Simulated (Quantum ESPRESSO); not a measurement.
# CsEuCl3 with and without spin polarisation

Does CsEuCl3 keep a moment from a parallel start?

Calculated with Quantum ESPRESSO 7.5; PBE with U = 7.5 eV on Eu f (atomic projectors); plane waves with SSSP 1.3 efficiency PBE potentials, no spin-orbit coupling.

**1. Set-up**

The structure is cubic, space group Pm-3m (No. 221). Conventional cell: a = 5.633 Å, b = 5.633 Å, c = 5.633 Å, α = 90.00°, β = 90.00°, γ = 90.00°. Nearest to Cs lie 12 Cl at 3.98 Å. Eu has 6 Cl at 2.82 Å nearest. Nearest to Cl lie 2 Eu at 2.82 Å and 4 Cs at 3.98 Å. Farther neighbours and most contacts between anions are not listed.

The cell comes from Materials Project 2023-11-01, a database of computed structures, and need not be the stable phase.

**2. Run 1, typed as ferro +**

The signs are those of the starting moments on the seeded atoms, the atoms that are given a moment.

The input, pw.in:

```
&CONTROL
  calculation = 'scf'
  prefix = 'pwscf'
  outdir = './tmp'
  pseudo_dir = './pseudo'
  disk_io = 'nowf'
/
&SYSTEM
  ibrav = 0
  celldm(1) = 8
  nat = 5
  ntyp = 3
  ecutwfc = 50
  ecutrho = 400
  nbnd = 36
  occupations = 'smearing'
  smearing = 'fd'
  degauss = 0.00367493
  nspin = 2
  starting_magnetization(1) = 0
  starting_magnetization(2) = 0.4118
  starting_magnetization(3) = 0
/
&ELECTRONS
  conv_thr = 1d-08
  electron_maxstep = 150
  mixing_beta = 0.3
  startingwfc = 'random'
/
ATOMIC_SPECIES
Cs    132.9055 Cs_pbe_v1.uspp.F.UPF
Eu    151.9640 Eu.paw.z_17.atompaw.wentzcovitch.v1.2.upf
Cl     35.4500 cl_pbe_v1.4.uspp.F.UPF
CELL_PARAMETERS alat
   1.3306364816541    0.0000000000000    0.0000000000000
   0.0000000000000    1.3306364816541    0.0000000000000
   0.0000000000000    0.0000000000000    1.3306364816541
ATOMIC_POSITIONS crystal
Cs      0.0000000000    0.0000000000    0.0000000000
Eu      0.5000000000    0.5000000000    0.5000000000
Cl      0.5000000000    0.5000000000    0.0000000000
Cl      0.5000000000    0.0000000000    0.5000000000
Cl      0.0000000000    0.5000000000    0.5000000000
K_POINTS automatic
4 4 4 0 0 0
HUBBARD {atomic}
U Eu-4f 7.5000
```

Run with:

```console
$ OMP_NUM_THREADS=1 mpirun -n 4 pw.x -nk 4 -in pw.in > pw.out
```

The program printed:

```text
Program PWSCF v.7.5 starts

     file Eu.paw.z_17.atompaw.wentzcovitch.v1.2.upf: wavefunction(s)  6S 0P 5D 0D 4F 0F renormalized
     Message from routine setup:
     using ibrav=0 with symmetry is DISCOURAGED, use correct ibrav instead

     K-points division:     npool     =       4
     Subspace diagonalization in iterative solution of the eigenvalue problem:

     G-vector sticks info
     --------------------
     sticks:   dense  smooth     PW     G-vecs:    dense   smooth      PW
     Sum        3593    1789    517               162891    57747    8925

     Using Slab Decomposition

     bravais-lattice index     =            0
     lattice parameter (alat)  =       8.0000  a.u.
     unit-cell volume          =    1206.2803 (a.u.)^3
     number of atoms/cell      =            5
     number of atomic types    =            3
     number of electrons       =        47.00
     number of Kohn-Sham states=           36
     kinetic-energy cutoff     =      50.0000  Ry
     charge density cutoff     =     400.0000  Ry
     scf convergence threshold =      1.0E-08
     mixing beta               =       0.3000
     number of iterations used =            8  plain     mixing
     Exchange-correlation=  SLA  PW   PBX  PBC
                           (   1   4   3   4   0   0   0)
     Hubbard projectors: atomic
     Hubbard parameters of DFT+U (Dudarev formulation) in eV:
     U(Eu-4f) =  7.5000

     Internal variables: lda_plus_u =T, lda_plus_u_kind = 0

     Internal variables: orbital_resolved =F, hub_pot_fix =F, apply_U = F

     celldm(1)=   8.000000  celldm(2)=   0.000000  celldm(3)=   0.000000
     celldm(4)=   0.000000  celldm(5)=   0.000000  celldm(6)=   0.000000

     crystal axes: (cart. coord. in units of alat)
               a(1) = (   1.330636   0.000000   0.000000 )
               a(2) = (   0.000000   1.330636   0.000000 )
               a(3) = (   0.000000   0.000000   1.330636 )

     reciprocal axes: (cart. coord. in units 2 pi/alat)
               b(1) = (  0.751520  0.000000  0.000000 )
               b(2) = (  0.000000  0.751520  0.000000 )
               b(3) = (  0.000000  0.000000  0.751520 )

     PseudoPot. # 1 for Cs read from file:
     Cs_pbe_v1.uspp.F.UPF
     Pseudo is Ultrasoft + core correction, Zval =  9.0
     Generated by new atomic code, or converted to UPF format
     Using radial grid of  905 points,  6 beta functions with:
                l(1) =   0
                l(2) =   0
                l(3) =   1
                l(4) =   1
                l(5) =   2
                l(6) =   2
     Q(r) pseudized with  6 coefficients,  rinner =    1.500   1.500   1.500
                                                       1.500   1.500

     PseudoPot. # 2 for Eu read from file:
     Eu.paw.z_17.atompaw.wentzcovitch.v1.2.upf
     Pseudo is Projector augmented-wave + core cor, Zval = 17.0
     Generated using ATOMPAW code
     Shape of augmentation charge: BESSEL
     Using radial grid of 1109 points,  8 beta functions with:
                l(1) =   0
                l(2) =   0
                l(3) =   1
                l(4) =   1
                l(5) =   2
                l(6) =   2
                l(7) =   3
                l(8) =   3
     Q(r) pseudized with 0 coefficients

     PseudoPot. # 3 for Cl read from file:
     cl_pbe_v1.4.uspp.F.UPF
     Pseudo is Ultrasoft + core correction, Zval =  7.0
     Generated by new atomic code, or converted to UPF format
     Using radial grid of  909 points,  6 beta functions with:
                l(1) =   0
                l(2) =   0
                l(3) =   1
                l(4) =   1
                l(5) =   2
                l(6) =   2
     Q(r) pseudized with  8 coefficients,  rinner =    1.300   1.300   1.300
                                                       1.300   1.300

     atomic species   valence    mass     pseudopotential
     Cs                9.00   132.90550     Cs( 1.00)
     Eu               17.00   151.96400     Eu( 1.00)
     Cl                7.00    35.45000     Cl( 1.00)

     Starting magnetic structure
     atomic species   magnetization
     Cs              0.000
     Eu              0.412
     Cl              0.000

     48 Sym. Ops., with inversion, found

   Cartesian axes

     site n.     atom                  positions (alat units)
         1        Cs     tau(   1) = (   0.0000000   0.0000000   0.0000000  )
         2        Eu     tau(   2) = (   0.6653182   0.6653182   0.6653182  )
         3        Cl     tau(   3) = (   0.6653182   0.6653182   0.0000000  )
         4        Cl     tau(   4) = (   0.6653182   0.0000000   0.6653182  )
         5        Cl     tau(   5) = (   0.0000000   0.6653182   0.6653182  )

     number of k points=    10  Fermi-Dirac smearing, width (Ry)=  0.0037
                       cart. coord. in units 2pi/alat
        k(    1) = (   0.0000000   0.0000000   0.0000000), wk =   0.0156250
        k(    2) = (   0.0000000   0.0000000   0.1878800), wk =   0.0937500
        k(    3) = (   0.0000000   0.0000000  -0.3757600), wk =   0.0468750
        k(    4) = (   0.0000000   0.1878800   0.1878800), wk =   0.1875000
        k(    5) = (   0.0000000   0.1878800  -0.3757600), wk =   0.1875000
        [... 5 further k-points ...]

     Dense  grid:   162891 G-vectors     FFT dimensions: (  72,  72,  72)

     Smooth grid:    57747 G-vectors     FFT dimensions: (  48,  48,  48)

     Generating pointlists ...
     new r_m :   0.3881 (alat units)  3.1050 (a.u.) for type    1
     new r_m :   0.2744 (alat units)  2.1956 (a.u.) for type    2
     new r_m :   0.2744 (alat units)  2.1956 (a.u.) for type    3

     Initial potential from superposition of free atoms

     starting charge      46.9559, renormalised to      47.0000

     negative rho (up, down):  2.242E-02 2.304E-02

     STARTING HUBBARD OCCUPATIONS:

     =================== HUBBARD OCCUPATIONS ===================
     ------------------------ ATOM    2 ------------------------
     Tr[ns(  2)] (up, down, total) =   6.00000  0.00000  6.00000
     Atomic magnetic moment for atom   2 =   6.00000
     [... lines left out ...]
     Number of occupied Hubbard levels =    6.0000

     Atomic wfc used for Hubbard projectors are NOT orthogonalized

     Starting wfcs are random
     Checking if some PAW data can be deallocated...

     Self-consistent Calculation

     iteration #  1     ecut=    50.00 Ry     beta= 0.30
     Davidson diagonalization with overlap
     ethr =  1.00E-02,  avg # of iterations =  9.3

     =================== HUBBARD OCCUPATIONS ===================
     ------------------------ ATOM    2 ------------------------
     Tr[ns(  2)] (up, down, total) =   7.00268  0.02220  7.02488
     Atomic magnetic moment for atom   2 =   6.98048
     [... lines left out ...]
     Number of occupied Hubbard levels =    7.0249

     negative rho (up, down):  2.223E-02 2.273E-02

     total energy              =    -806.05575105 Ry
     estimated scf accuracy    <       0.61574274 Ry

     total magnetization       =     7.00 Bohr mag/cell
     absolute magnetization    =     7.30 Bohr mag/cell

     iteration #  2     ecut=    50.00 Ry     beta= 0.30
     Davidson diagonalization with overlap
     ethr =  1.31E-03,  avg # of iterations =  3.5

     negative rho (up, down):  2.251E-02 2.288E-02

     total energy              =    -806.21090236 Ry
     estimated scf accuracy    <       0.16009909 Ry

     total magnetization       =     7.00 Bohr mag/cell
     absolute magnetization    =     7.23 Bohr mag/cell

     iteration #  3     ecut=    50.00 Ry     beta= 0.30
     Davidson diagonalization with overlap
     ethr =  3.41E-04,  avg # of iterations =  9.9

     negative rho (up, down):  2.241E-02 2.271E-02

     total energy              =    -806.26087480 Ry
     estimated scf accuracy    <       0.02729899 Ry

     total magnetization       =     7.00 Bohr mag/cell
     absolute magnetization    =     7.16 Bohr mag/cell

     [... further iterations left out ...]

     iteration #  9     ecut=    50.00 Ry     beta= 0.30
     Davidson diagonalization with overlap
     ethr =  4.70E-09,  avg # of iterations =  2.9

     negative rho (up, down):  2.210E-02 2.227E-02

     total energy              =    -806.27728521 Ry
     estimated scf accuracy    <       0.00000094 Ry

     total magnetization       =     7.00 Bohr mag/cell
     absolute magnetization    =     7.09 Bohr mag/cell

     iteration # 10     ecut=    50.00 Ry     beta= 0.30
     Davidson diagonalization with overlap
     ethr =  2.00E-09,  avg # of iterations =  3.1

     negative rho (up, down):  2.210E-02 2.227E-02

     total energy              =    -806.27728573 Ry
     estimated scf accuracy    <       0.00000003 Ry

     total magnetization       =     7.00 Bohr mag/cell
     absolute magnetization    =     7.09 Bohr mag/cell

     iteration # 11     ecut=    50.00 Ry     beta= 0.30
     Davidson diagonalization with overlap
     ethr =  5.54E-11,  avg # of iterations =  7.2

     negative rho (up, down):  2.210E-02 2.226E-02

     total energy              =    -806.27728579 Ry
     estimated scf accuracy    <       0.00000004 Ry

     total magnetization       =     7.00 Bohr mag/cell
     absolute magnetization    =     7.09 Bohr mag/cell

     iteration # 12     ecut=    50.00 Ry     beta= 0.30
     Davidson diagonalization with overlap
     ethr =  5.54E-11,  avg # of iterations =  3.0

     negative rho (up, down):  2.210E-02 2.226E-02

     Magnetic moment per site  (integrated on atomic sphere of radius R)
     atom   1 (R=0.388)  charge=  7.7107  magn=  0.0009
     atom   2 (R=0.274)  charge= 14.4154  magn=  6.8401
     atom   3 (R=0.274)  charge=  6.2127  magn= -0.0128
     atom   4 (R=0.274)  charge=  6.2127  magn= -0.0128
     atom   5 (R=0.274)  charge=  6.2127  magn= -0.0128

     End of self-consistent calculation

     =================== HUBBARD OCCUPATIONS ===================
     ------------------------ ATOM    2 ------------------------
     Tr[ns(  2)] (up, down, total) =   6.95986  0.01696  6.97682
     Atomic magnetic moment for atom   2 =   6.94290
     [... lines left out ...]
     Number of occupied Hubbard levels =    6.9768

     [... lines left out ...]
     the Fermi energy is     5.8526 ev

!    total energy              =    -806.27728583 Ry
     estimated scf accuracy    <          1.0E-08 Ry
     smearing contrib. (-TS)   =      -0.00000000 Ry
     internal energy E=F+TS    =    -806.27728583 Ry

     The total energy is F=E-TS. E is the sum of the following terms:
     one-electron contribution =    -175.49081523 Ry
     hartree contribution      =     110.14566094 Ry
     xc contribution           =     -80.22922483 Ry
     ewald contribution        =    -204.05886286 Ry
     Hubbard energy            =       0.01565640 Ry
     one-center paw contrib.   =    -456.65970026 Ry

     total magnetization       =     7.00 Bohr mag/cell
     absolute magnetization    =     7.09 Bohr mag/cell

     convergence has been achieved in  12 iterations

=------------------------------------------------------------------------------=
   JOB DONE.
=------------------------------------------------------------------------------=
```

Wall time 67 s (4 MPI ranks of Arm Neoverse V2, shared host); peak memory 2.2 GiB; 4.5 min of CPU time.

Spin moment in the atom's sphere by atom:

```tsv
atom	spin moment in the atom's sphere (μB)
Cs1	0.00
Eu2	6.84
Cl3	-0.01
Cl4	-0.01
Cl5	-0.01
```

Read from the output:

| Property | Result |
| --- | --- |
| smearing term TS | 1.13e-13 eV |
| magnetization | 7 μB |
| absolute magnetization | 7.092 μB |
| final state | ferromagnetic |

Spin density in the ac plane at fractional y = 0.500, with atoms of Eu and Cl within 0.2 Å of it.

Ten even steps from '0' (0.0 e/Å³) to '9' (8.0 e/Å³), each cell a mean:
```
0000000000000000
0000000000000000
0000000000000000
0000000000000000
0000000000000000
0000000010000000
0000001452000000
0000003895100000
0000002684000000
0000000231000000
0000000000000000
0000000000000000
0000000000000000
0000000000000000
0000000000000000
0000000000000000
```
Columns run along a (5.6 Å), rows up along c (5.6 Å). Atoms in or near the plane, at fractional coordinates: Eu at (0.50, 0.50), Cl at (0.50, 0.00), Cl at (0.00, 0.50).

Valence density in the ac plane at fractional y = 0.500, with atoms of Eu and Cl within 0.2 Å of it. It is the smooth field of the valence electrons, not physical close to the nuclei.

Ten steps, logarithmic in the rise over the least value, from '0' (0 e/Å³) to '9' (11 e/Å³), each cell a mean:
```
1111245546532111
1111235665421111
1111223444321111
2211122332211112
3322122333211223
5432234665322345
6643247897532456
0653358999633464
4653357998633465
6543236787422355
4332223554322234
2221122332211222
1111123333221111
1111234554321111
1111235666432111
1111246406532111
```
Columns run along a (5.6 Å), rows up along c (5.6 Å). Atoms in or near the plane, at fractional coordinates: Eu at (0.50, 0.50), Cl at (0.50, 0.00), Cl at (0.00, 0.50).

(Part 1 of 2 ends here.)

[Logs and program files are shortened in this print: banners, set-up blocks, solver, clock and traceback lines can be left out without a mark of their own.]

[Logs are printed without paths, hosts, clocks, repeated set-up lines and the standing remarks that a program may print on its own settings, such as how far it seeks lower states.]

[Hosts, paths, dates, database ids (printed as entryN), source tags and the programs' standing remarks are cut or masked in the printed files.]

[Where a cell is said to come from a database of computed structures, the database is the Materials Project.]
